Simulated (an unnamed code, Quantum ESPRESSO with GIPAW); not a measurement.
# GIPAW on a substituted supercell, Mo2Mg2Sr2K2O11

Wanted: shieldings and quadrupolar couplings for each kind of site. The system is Mo2Mg2Sr2K2O11, made from Sr2MgMoO6: 2 Sr replaced by K, one O taken out.

## 1. DFT relaxation

NMR parameters follow bond lengths and angles closely, so the start is relaxed by DFT first. Cell and atoms are free.

This step: DFT, PBE, plane waves, PAW, scalar-relativistic, relaxation; PAW set soft_1 (unnamed code).

File input.yaml:

```yaml
crystal:
  lattice:
    - [5.639448, 0.0, 0.0]
    - [0.0, 5.639448, 0.0]
    - [0.0, 0.0, 8.039712]
  atoms:
    - { symbol: Mo, position: [0.99798, 0.003004, 0.005971] }
    - { symbol: Mo, position: [0.505876, 0.494171, 0.497186] }
    - { symbol: Mg, position: [0.996854, 0.993588, 0.498306] }
    - { symbol: Mg, position: [0.508261, 0.508734, 0.001854] }
    - { symbol: Sr, position: [0.509488, 0.999368, 0.253979] }
    - { symbol: Sr, position: [0.510191, 0.99686, 0.747897] }
    - { symbol: K, position: [0.001837, 0.505224, 0.747402] }
    - { symbol: K, position: [0.003778, 0.49999, 0.248954] }
    - { symbol: O, position: [0.285685, 0.771005, 0.50425] }
    - { symbol: O, position: [0.781261, 0.268693, 0.996461] }
    - { symbol: O, position: [0.203138, 0.728093, 0.004788] }
    - { symbol: O, position: [0.709485, 0.22146, 0.499494] }
    - { symbol: O, position: [0.275649, 0.211081, 0.994616] }
    - { symbol: O, position: [0.784901, 0.708642, 0.498716] }
    - { symbol: O, position: [0.232535, 0.289609, 0.49717] }
    - { symbol: O, position: [0.726031, 0.790834, 0.99878] }
    - { symbol: O, position: [0.003914, 0.010435, 0.240146] }
    - { symbol: O, position: [0.998123, 0.004539, 0.755984] }
    - { symbol: O, position: [0.500416, 0.499413, 0.260081] }
  symmetry: { detect: false }
kpoints:
  mp_grid: { grid: [2, 2, 2] }
scf:
  occupations: { method: fermi_dirac, width: 0.05 }
hamiltonian:
  xc: pbe
  pseudopotentials: { kind: paw, paw: { folder: soft_1 } }
output:
  forces: true
  stress: true
relax:
  f_tol: 0.03
  max_steps: 100
  escape_saddle: false
  cell: { stress_tol: 0.3, fix: [] }
```

Run with:

```
$ dft run input.yaml --threads 4 --pin off --max-ram 14336MiB --backend cpu --events-out ev --progress --plain --runs-dir out
```

Numbers of over 12 decimals in the logs are rounded to 6 here.

Log:

```text
Engine: dft, aarch64-unknown-linux-gnu
Pseudopotentials: kind: paw
Pseudopotential: Mo, paw, valence charge 14, recommended cutoff 420 eV (normal), soft_1/Mo.paw
Pseudopotential: Mg, paw, valence charge 10, recommended cutoff 420 eV (normal), soft_1/Mg.paw
Pseudopotential: Sr, paw, valence charge 10, recommended cutoff 420 eV (normal), soft_1/Sr.paw
Pseudopotential: K, paw, valence charge 9, recommended cutoff 420 eV (normal), soft_1/K.paw
Pseudopotential: O, paw, valence charge 6, recommended cutoff 420 eV (normal), soft_1/O.paw
Functional definition: PBE
  parameter kappa = 0.804
  parameter beta = 0.066725
  exchange = pbe_x(kappa = kappa, mu = beta*pi^2/3)
  correlation = pbe_c(beta = beta)
Crystal: 19 atoms, lattice volume = 255.690 Å³
Basis set: ecut = 420 eV, 4959 PW (Γ), exchange–correlation on 80×80×108 points (8 copies of the dense FFT grid, shifted against one another)
Bands: 95, of which v1, the nominal top of the filled ones, is band 76 counted from 1 (75 counted from 0)
Symmetry: 1 space group operations
k-points: 8
Non-local potential: Mo, projectors of the file, l = 0: 3, l = 1: 2, l = 2: 2, l = 3: 1
Non-local potential: Mg, projectors of the file, l = 0: 3, l = 1: 2, l = 2: 1
Non-local potential: Sr, projectors of the file, l = 0: 3, l = 1: 2, l = 2: 2
Non-local potential: K, projectors of the file, l = 0: 3, l = 1: 2, l = 2: 2
Non-local potential: O, projectors of the file, l = 0: 2, l = 1: 2, l = 2: 1
PAW form: soft (Blöchl's): semilocal exchange-correlation on the pseudo side does not see the compensation charge
PAW one-centre angular grid: Mo, 590 points (default); XC on 64 Gauss nodes
PAW one-centre angular grid: Mg, 110 points (default); XC on 64 Gauss nodes
PAW one-centre angular grid: Sr, 110 points (default); XC on 64 Gauss nodes
PAW one-centre angular grid: K, 110 points (default); XC on 64 Gauss nodes
PAW one-centre angular grid: O, 110 points (default); XC on 64 Gauss nodes
Initial density: superposition of atomic densities (chi_scale 0.1, normalization cell, long waves kept (reshape's long-wave potential 0.18 eV rms))
Initial wavefunctions: pseudopotential atomic-orbital guess
Functional: x = pbe(κ = 0.804, μ = 0.219515), c = pbe(β = 0.066725)
SCF iter   1: F=—  HF=-30194.420590 eV  |F-HF|=—  |Δ(HF+E_count)|=         —  Δρ=1.02e-1  dr2=5.76e1  ethr=3.10e-3  ⟨swp⟩=8.8  Hψ=4011  notcnv=0  defer=29
preconditioner: auto → Resta (q_TF=auto, 2.502 Å⁻¹)  ε∞=4.3  [insulator: Δε(μ)=1.769 eV  Ē_g=13.595 eV  σ=0.050 eV  W_gap=1.00  n_scr=66 (ndim 8)  ℏωp=24.6 eV  f_vac=0.000  D(μ)=0.00/eV (n_scr^D=0)  ε∞_Penn≈4.3]
SCF iter   2: F=—  HF=-30181.894846 eV  |F-HF|=—  |Δ(HF+E_count)|=    1.25e1  Δρ=5.66e-2  dr2=7.25e0  ethr=3.10e-3  ⟨swp⟩=3.8  Hψ=1849  notcnv=0  defer=96
SCF iter   3: F=—  HF=-30180.625665 eV  |F-HF|=—  |Δ(HF+E_count)|=    1.27e0  Δρ=2.09e-2  dr2=1.39e0  ethr=3.10e-3  ⟨swp⟩=3.6  Hψ=1222  notcnv=0  defer=89
SCF iter   4: F=—  HF=-30180.383774 eV  |F-HF|=—  |Δ(HF+E_count)|=   2.42e-1  Δρ=9.33e-3  dr2=2.60e-1  ethr=9.13e-4  ⟨swp⟩=3.4  Hψ=1157  notcnv=0  defer=89
SCF iter   5: F=—  HF=-30180.355957 eV  |F-HF|=—  |Δ(HF+E_count)|=   2.78e-2  Δρ=2.26e-3  dr2=2.31e-2  ethr=1.71e-4  ⟨swp⟩=2.0  Hψ=1294  notcnv=0  defer=92
SCF iter   6: F=—  HF=-30180.356129 eV  |F-HF|=—  |Δ(HF+E_count)|=   1.72e-4  Δρ=6.21e-4  dr2=1.32e-3  ethr=1.52e-5  ⟨swp⟩=2.0  Hψ=1286  notcnv=0  defer=92
SCF iter   7: F=—  HF=-30180.356400 eV  |F-HF|=—  |Δ(HF+E_count)|=   2.70e-4  Δρ=1.95e-4  dr2=1.92e-4  ethr=8.70e-7  ⟨swp⟩=2.0  Hψ=1276  notcnv=0  defer=92
SCF iter   8: F=—  HF=-30180.356447 eV  |F-HF|=—  |Δ(HF+E_count)|=   4.77e-5  Δρ=9.34e-5  dr2=4.26e-5  ethr=1.26e-7  ⟨swp⟩=2.0  Hψ=1226  notcnv=0  defer=92
SCF iter   9: F=—  HF=-30180.356119 eV  |F-HF|=—  |Δ(HF+E_count)|=   3.28e-4  Δρ=2.13e-5  dr2=1.57e-6  ethr=2.80e-8  ⟨swp⟩=2.0  Hψ=1276  notcnv=0  defer=92
[...]
basis re-selected at this cell: Δ(F+E_penalty+E_count) = -6.192e-3 eV, ΔP = +0.043 GPa vs the last step (what re-selecting the basis moved, of the pressure what is left beyond the Pulay correction that the steps carried, after the strain that the cell walked since its last selection, with what the two solves' SCF thresholds leave and, on support functions, any second-order correction that the steps lacked; it is no measure of the basis error at this ecutwfc). The dense FFT grid was sized anew with the basis: this SCF ran on 40×40×60 points, the steps before it on 40×40×54, so part of this shift can come from that change (see relax.cell in the input reference). [rest of the remark cut]
SCF converged after 5 iterations
Free energy (F): -30182.695937 eV
Harris-Foulkes:  -30182.695937 eV  (|F-HF|=3.42e-9)
Internal energy: -30182.695937 eV  (E = F + TS)
E sigma→0 (E₀):  -30182.695937 eV
Fermi energy:    8.748499 eV
--- Per-component energies (eV) ---
  E_band       = -1382.647040
  E_kinetic    = 3817.686197
  E_local      = -12051.032542  (includes V_loc(G=0)·N_el)
  E_nonlocal   = 1740.629475
  E_hartree    = 4145.155535
  E_xc         = -1821.731068
  E_vxc        = -2163.792306  (∫ρ·V_xc dr)
  E_paw        = -15752.658324  (= ΣΔE_a)
  E_vpaw       = -1016.457231  (= ΣTr[D̂ρ^β])
  E_aug_tail   = 0.008295  (compensation charges beyond the density's cutoff)
  E_ewald      = -10260.753505
  E_smearing   = -0.000000  (= −TS)
  E_closure    = 0.000000  (closes the sum)
  Σ components = -30182.695937   (vs F -30182.695937, Δ=0.00e0)
--- Forces (eV/Å), atoms counted from 1 ---
  atom   1  Mo     0.00017015     0.00080776    -0.00965675
  atom   2  Mo     0.00225914     0.00114207    -0.00038018
  atom   3  Mg     0.00005271    -0.00053824     0.00070814
  atom   4  Mg     0.00032513    -0.00002825    -0.00314400
  atom   5  Sr     0.00002986     0.00145950     0.00446895
  atom   6  Sr     0.00003502    -0.00170672    -0.00148600
  atom   7  K      0.00038741    -0.00054627     0.00276867
  atom   8  K     -0.00066222     0.00020782    -0.00007433
  atom   9  O     -0.00131506     0.00205108     0.00002827
  atom  10  O     -0.00113805    -0.00115556     0.00210194
  atom  11  O      0.00101186     0.00188476     0.00037958
  atom  12  O      0.00337334    -0.00231646     0.00032842
  atom  13  O      0.00199530     0.00152626     0.00276016
  atom  14  O     -0.00067747     0.00172656    -0.00249487
  atom  15  O     -0.00174250    -0.00191308    -0.00027026
  atom  16  O     -0.00191953    -0.00047736     0.00184793
  atom  17  O     -0.00040544    -0.00014022     0.00460573
  atom  18  O     -0.00077494    -0.00069026     0.00105339
  atom  19  O     -0.00101605    -0.00129208    -0.00352520
  max |Σ_I F_I| component: 1.96e-5 eV/Å
--- Stress (GPa, compression-positive) ---
        0.003941      -0.018782       0.001073
       -0.018782       0.050205       0.004142
        0.001073       0.004142       0.081140
  P = ⅓ Tr σ = 0.0451 GPa (0.451 kbar)
--- Relaxed structure (12 steps of the walk, 11 accepted, 1 SCFs on fresh bases) ---
  F+E_penalty+E_count = -30182.69593689 eV   max|allowed force component| = 9.658e-3 eV/Å   (the final SCF, on the basis selected at the relaxed cell)
  cell:  # Å, volume = 258.5228 Å³
    - [5.616644, -0.022103, -0.000407677]
    - [-0.022103, 5.676435, -0.000906404]
    - [-0.000581193, -0.00129219, 8.108733]
  atoms:
    - { symbol: Mo, position: [1.002010, 0.00026991, -0.010428] }
    - { symbol: Mo, position: [0.501362, 0.500091, 0.476285] }
    - { symbol: Mg, position: [1.002457, 1.001279, 0.501515] }
    - { symbol: Mg, position: [0.502091, 0.500355, 0.010402] }
    - { symbol: Sr, position: [0.502095, 1.000340, 0.213134] }
    - { symbol: Sr, position: [0.501834, 1.000261, 0.747509] }
    - { symbol: K, position: [0.00221288, 0.500174, 0.762177] }
    - { symbol: K, position: [0.00199498, 0.500355, 0.233289] }
    - { symbol: O, position: [0.278813, 0.752800, 0.497305] }
    - { symbol: O, position: [0.746518, 0.234733, 0.986258] }
    - { symbol: O, position: [0.257642, 0.765939, -0.013952] }
    - { symbol: O, position: [0.723486, 0.246538, 0.496875] }
    - { symbol: O, position: [0.252224, 0.238266, 0.993717] }
    - { symbol: O, position: [0.723251, 0.709019, 0.559234] }
    - { symbol: O, position: [0.278733, 0.289738, 0.557175] }
    - { symbol: O, position: [0.752085, 0.762384, 0.993567] }
    - { symbol: O, position: [0.00213079, 0.000291358, 0.234422] }
    - { symbol: O, position: [1.001950, 0.000477796, 0.759324] }
    - { symbol: O, position: [0.502513, 0.501433, 0.254227] }
```

Wall time 72 s (4 threads of Arm Neoverse N1, shared host); peak memory 0.87 GiB; 4.5 min of CPU time.

Relaxation path:

| step | energy less that of the first step (eV) | largest force component (eV/Å) | pressure (GPa) | volume (Å³) |
| --- | --- | --- | --- | --- |
| 1 | 0.0000 | 6.5608 | -2.58 | 255.69 |
| 2 | -1.7082 | 2.0595 | -0.58 | 255.86 |
| 3 | -2.0739 | 1.0457 | 1.20 | 255.79 |
| 4 | -2.2256 | 0.2704 | -0.19 | 259.11 |
| 5 | -2.2702 | 0.4013 | 0.05 | 258.41 |
| 6 | -2.2906 | 0.0968 | 0.01 | 258.09 |
| 7 | -2.2989 | 0.1093 | 0.04 | 257.93 |
| 8 | -2.3207 | 0.1152 | 0.10 | 257.92 |
| 9 | -2.3112 | 0.3757 | -0.14 | 258.50 |
| 10 | -2.3317 | 0.0434 | 0.06 | 258.23 |
| 11 | -2.3330 | 0.0510 | 0.00 | 258.59 |
| 12 | -2.3336 | 0.0098 | 0.00 | 258.52 |
| 13* | -2.3398 | 0.0097 | 0.05 | 258.52 |

Relaxation steps marked * repeat the geometry before them on a plane-wave basis chosen anew for their cell, so energy and pressure can jump there. Relaxation step 9 was tried and not accepted.

| cell as run | before | after | change |
| --- | --- | --- | --- |
| a (Å) | 5.639 | 5.617 | -0.4 % |
| b (Å) | 5.639 | 5.676 | +0.7 % |
| c (Å) | 8.040 | 8.109 | +0.9 % |
| α (°) | 90.00 | 90.02 | +0.0 % |
| γ (°) | 90.00 | 90.45 | +0.5 % |
| volume (Å³/atom) | 13.46 | 13.61 | +1.1 % |

The atoms that moved most (Å, as changes of fractional coordinates times the final cell):

| atom | dx | dy | dz | length |
| --- | --- | --- | --- | --- |
| O14 | -0.346 | 0.003 | 0.491 | 0.601 |
| O15 | 0.259 | 0.000 | 0.487 | 0.551 |
| O11 | 0.305 | 0.214 | -0.152 | 0.402 |
| Sr5 | -0.042 | 0.006 | -0.331 | 0.334 |
| O10 | -0.194 | -0.192 | -0.083 | 0.285 |
| O16 | 0.147 | -0.162 | -0.042 | 0.223 |
| O13 | -0.132 | 0.155 | -0.007 | 0.204 |
| Mo2 | -0.025 | 0.034 | -0.169 | 0.175 |

The relaxed structure:

```xyz
19
Lattice="5.6166 -0.0221 -0.0004 -0.0221 5.6764 -0.0009 -0.0006 -0.0013 8.1087" Properties=species:S:1:pos:R:3 pbc="T T T"
Mo    5.6279   -0.0206   -0.0850
Mo    2.8046    2.8270    3.8614
Mg    5.6080    5.6609    4.0653
Mg    2.8090    2.8291    0.0837
Sr    2.7979    5.6670    1.7271
Sr    2.7961    5.6659    6.0602
K     0.0009    2.8382    6.1798
K     0.0000    2.8399    1.8912
O     1.5491    4.2664    4.0317
O     4.1872    1.3147    7.9968
O     1.4302    4.3421   -0.1139
O     4.0578    1.3828    4.0285
O     1.4108    1.3456    8.0575
O     4.0462    4.0080    4.5337
O     1.5588    1.6378    4.5176
O     4.2068    4.3097    8.0556
O     0.0118    0.0013    1.9009
O     5.6271   -0.0204    6.1567
O     2.8112    2.8349    2.0608
```

## 2. Field gradients

Quadrupolar couplings follow from the ground-state density, with its shape near the nuclei restored by PAW, so they come from a single point.

This step: DFT, PBE, plane waves, PAW, scalar-relativistic, field gradients; PAW set soft_1, on the relaxed atoms.

File input.yaml:

```yaml
crystal:
  lattice:
    - [5.61664404, -0.02210329, -0.00040768]
    - [-0.02210329, 5.67643495, -0.0009064]
    - [-0.00058119, -0.00129219, 8.10873331]
  atoms:
    - { symbol: Mo, position: [1.0020103, 0.00026991, -0.0104281] }
    - { symbol: Mo, position: [0.50136204, 0.50009137, 0.47628536] }
[... 11 atom lines left out ...]
    - { symbol: O, position: [0.72325082, 0.70901946, 0.55923424] }
    - { symbol: O, position: [0.2787328, 0.28973763, 0.55717495] }
    - { symbol: O, position: [0.75208521, 0.76238356, 0.99356711] }
    - { symbol: O, position: [0.00213079, 0.00029136, 0.23442206] }
    - { symbol: O, position: [1.00194967, 0.0004778, 0.75932361] }
    - { symbol: O, position: [0.50251253, 0.50143339, 0.25422692] }
  symmetry: { detect: false }
kpoints:
  mp_grid: { grid: [3, 3, 3] }
scf:
  occupations: { method: fixed }
hamiltonian:
  xc: pbe
  pseudopotentials: { kind: paw, frozen_core: stored, paw: { folder: soft_1 } }
output:
  forces: true
  stress: true
  efg:
    quadrupole_moments_barn: { Mo: -0.022, Mg: 0.1994, Sr: 0.305, K: 0.0603, O: -0.02558 }
  write_density: true
  write_potential: true
  elf: true
  volumetric_format: npy
```

Log:

```text
[... set-up, SCF cycles and energies left out ...]
--- PAW observables at the nuclei: V_zz in 10²¹ V/m², potentials from the cell's mean, atoms counted from 1 ---
  atom   1  Mo V_zz =    +4.531404   η = 0.5132   by run symmetry: not_imposed   C_q = -2.4105 MHz
            electrostatic potential = -6346.994551 V   contact ρ = none
  atom   2  Mo V_zz =   +16.227964   η = 0.3015   by run symmetry: not_imposed   C_q = -8.6326 MHz
            electrostatic potential = -6347.093432 V   contact ρ = none
  atom   3  Mg V_zz =    +2.249628   η = 0.0942   by run symmetry: not_imposed   C_q = +10.8465 MHz
            electrostatic potential = -1103.916811 V   contact ρ = none
  atom   4  Mg V_zz =    +2.527870   η = 0.2370   by run symmetry: not_imposed   C_q = +12.1881 MHz
            electrostatic potential = -1104.372860 V   contact ρ = none
  atom   5  Sr V_zz =    +2.669093   η = 0.8345   by run symmetry: not_imposed   C_q = +19.6842 MHz
            electrostatic potential = -5509.464660 V   contact ρ = none
  atom   6  Sr V_zz =    +5.752777   η = 0.0693   by run symmetry: not_imposed   C_q = +42.4260 MHz
            electrostatic potential = -5509.802043 V   contact ρ = none
  atom   7  K  V_zz =    +2.878438   η = 0.1342   by run symmetry: not_imposed   C_q = +4.1969 MHz
            electrostatic potential = -2069.511389 V   contact ρ = none
  atom   8  K  V_zz =    -1.091075   η = 0.3008   by run symmetry: not_imposed   C_q = -1.5908 MHz
            electrostatic potential = -2068.945222 V   contact ρ = none
  atom   9  O  V_zz =    +3.284768   η = 0.9330   by run symmetry: not_imposed   C_q = -2.0317 MHz
            electrostatic potential = -623.950003 V   contact ρ = none
  atom  10  O  V_zz =    +2.812564   η = 0.2709   by run symmetry: not_imposed   C_q = -1.7396 MHz
            electrostatic potential = -624.254415 V   contact ρ = none
  atom  11  O  V_zz =    +2.816965   η = 0.2764   by run symmetry: not_imposed   C_q = -1.7424 MHz
            electrostatic potential = -624.254653 V   contact ρ = none
  atom  12  O  V_zz =    +3.283620   η = 0.9552   by run symmetry: not_imposed   C_q = -2.0310 MHz
            electrostatic potential = -623.956632 V   contact ρ = none
  atom  13  O  V_zz =    +2.199167   η = 0.1477   by run symmetry: not_imposed   C_q = -1.3602 MHz
            electrostatic potential = -624.233881 V   contact ρ = none
  atom  14  O  V_zz =    +5.392651   η = 0.7208   by run symmetry: not_imposed   C_q = -3.3355 MHz
            electrostatic potential = -623.616544 V   contact ρ = none
  atom  15  O  V_zz =    +5.410911   η = 0.7271   by run symmetry: not_imposed   C_q = -3.3468 MHz
            electrostatic potential = -623.620347 V   contact ρ = none
  atom  16  O  V_zz =    +2.182466   η = 0.1577   by run symmetry: not_imposed   C_q = -1.3499 MHz
            electrostatic potential = -624.229122 V   contact ρ = none
  atom  17  O  V_zz =    -1.857582   η = 0.6669   by run symmetry: not_imposed   C_q = +1.1490 MHz
            electrostatic potential = -624.267246 V   contact ρ = none
  atom  18  O  V_zz =    -0.685294   η = 0.5132   by run symmetry: not_imposed   C_q = +0.4239 MHz
            electrostatic potential = -624.087920 V   contact ρ = none
  atom  19  O  V_zz =    +3.523765   η = 0.6598   by run symmetry: not_imposed   C_q = -2.1795 MHz
            electrostatic potential = -622.823512 V   contact ρ = none
--- Band table (eV; the first three rows and the last of 14) ---
[...]
```

Wall time 40 s (4 threads); peak memory 0.95 GiB; 2.6 min of CPU time.

The largest coupling is 42.4 MHz, on Sr6 (Sr[10]).

Electrostatic potential energy in the ac plane at fractional y = 0.000, with atoms of Mo and Mg and Sr and O within 0.2 Å of it. With pseudopotentials it is smooth inside the atoms' cores, unlike the true potential.

Ten even steps from '_' (-109 eV) to '@' (12 eV), each cell a mean:
```
::==**@@@@@@@@@@@@@@@@@@@@%%++--
==++%%@@@@@@@@@@@@@@@@@@@@@@##++
##%%@@@@@@@@@@@@%%@@@@@@@@@@%%##
##%%@@@@@@@@%%**++##%%@@@@@@@@%%
**##@@@@@@%%++..__::##@@@@@@%%**
++##@@@@@@%%--______**@@@@@@%%**
##%%@@@@@@%%++..__::##@@@@@@@@##
@@@@@@@@@@@@%%**++##%%@@@@@@@@@@
@@@@@@@@@@@@@@@@%%@@@@@@@@@@@@@@
**##@@@@@@@@@@@@@@@@@@@@@@@@%%##
::++%%@@@@@@@@@@@@@@@@@@@@@@##--
..==%%@@@@@@@@@@@@@@@@@@@@@@##::
==**%%@@@@@@@@@@@@@@@@@@@@@@%%++
%%@@@@@@@@@@@@@@@@@@@@@@@@@@@@%%
@@@@@@@@@@@@@@@@@@@@@@@@@@@@@@@@
%%@@@@@@@@@@%%####%%@@@@@@@@@@%%
**##@@@@@@@@**::..==%%@@@@@@%%**
++##@@@@@@%%==______**@@@@@@%%**
**##@@@@@@%%==____..##@@@@@@@@##
%%@@@@@@@@@@##==--++%%@@@@@@@@@@
##%%@@@@@@@@@@%%%%%%@@@@@@@@%%##
==++##@@@@@@@@@@@@@@@@@@@@%%##++
::==**@@@@@@@@@@@@@@@@@@@@%%++--
```
Columns run along a (5.6 Å; values clipped at the 3rd and 97th percentile), rows up along c (8.1 Å). Atoms in or near the plane, at fractional coordinates: Mo at (0.00, 0.99), Mg at (0.00, 0.50), Sr at (0.50, 0.21), Sr at (0.50, 0.75), O at (0.00, 0.23), O at (0.00, 0.76).

Valence density in the ac plane at fractional y = 0.000, with atoms of Mo and Mg and Sr and O within 0.2 Å of it. It is the smooth field of the valence electrons, not physical close to the nuclei.

Ten steps, logarithmic in the rise over the least value, from '0' (0 e/Å³) to '9' (23 e/Å³), each cell a mean:
```
7642100000001257
6531000000001145
4310001221000123
5320013443200124
7531024555310146
7631024545410146
6420024555310135
3210013444200013
1100001221000001
5300000000000014
9720000000000038
9720000000000048
7510000000000026
1100000000000001
2100000111000011
4310012343100124
6531024554310136
7631024545410246
6521024555410135
3310013454210123
4310001232100123
6531000000001246
7642100000001257
```
Columns run along a (5.6 Å), rows up along c (8.1 Å). Atoms in or near the plane, at fractional coordinates: Mo at (0.00, 0.99), Mg at (0.00, 0.50), Sr at (0.50, 0.21), Sr at (0.50, 0.75), O at (0.00, 0.23), O at (0.00, 0.76).

(Continued in part 2 of 2.)

[Banner, clock, file and message-heading lines were taken out of the pw.x and gipaw.x logs.]

[Logs are printed without paths, hosts, clocks, repeated set-up lines and the standing remarks that a program may print on its own settings, such as how far it seeks lower states.]

[Hosts, paths, dates, database ids (printed as entryN), source tags and the programs' standing remarks are cut or masked in the printed files.]

[Where a shifted k mesh is named, it is that of the shielding runs; field gradients and relaxations by the unnamed code can have run on the unshifted mesh.]

[This study's Quantum ESPRESSO runs used a patched development version (8.0dev).]
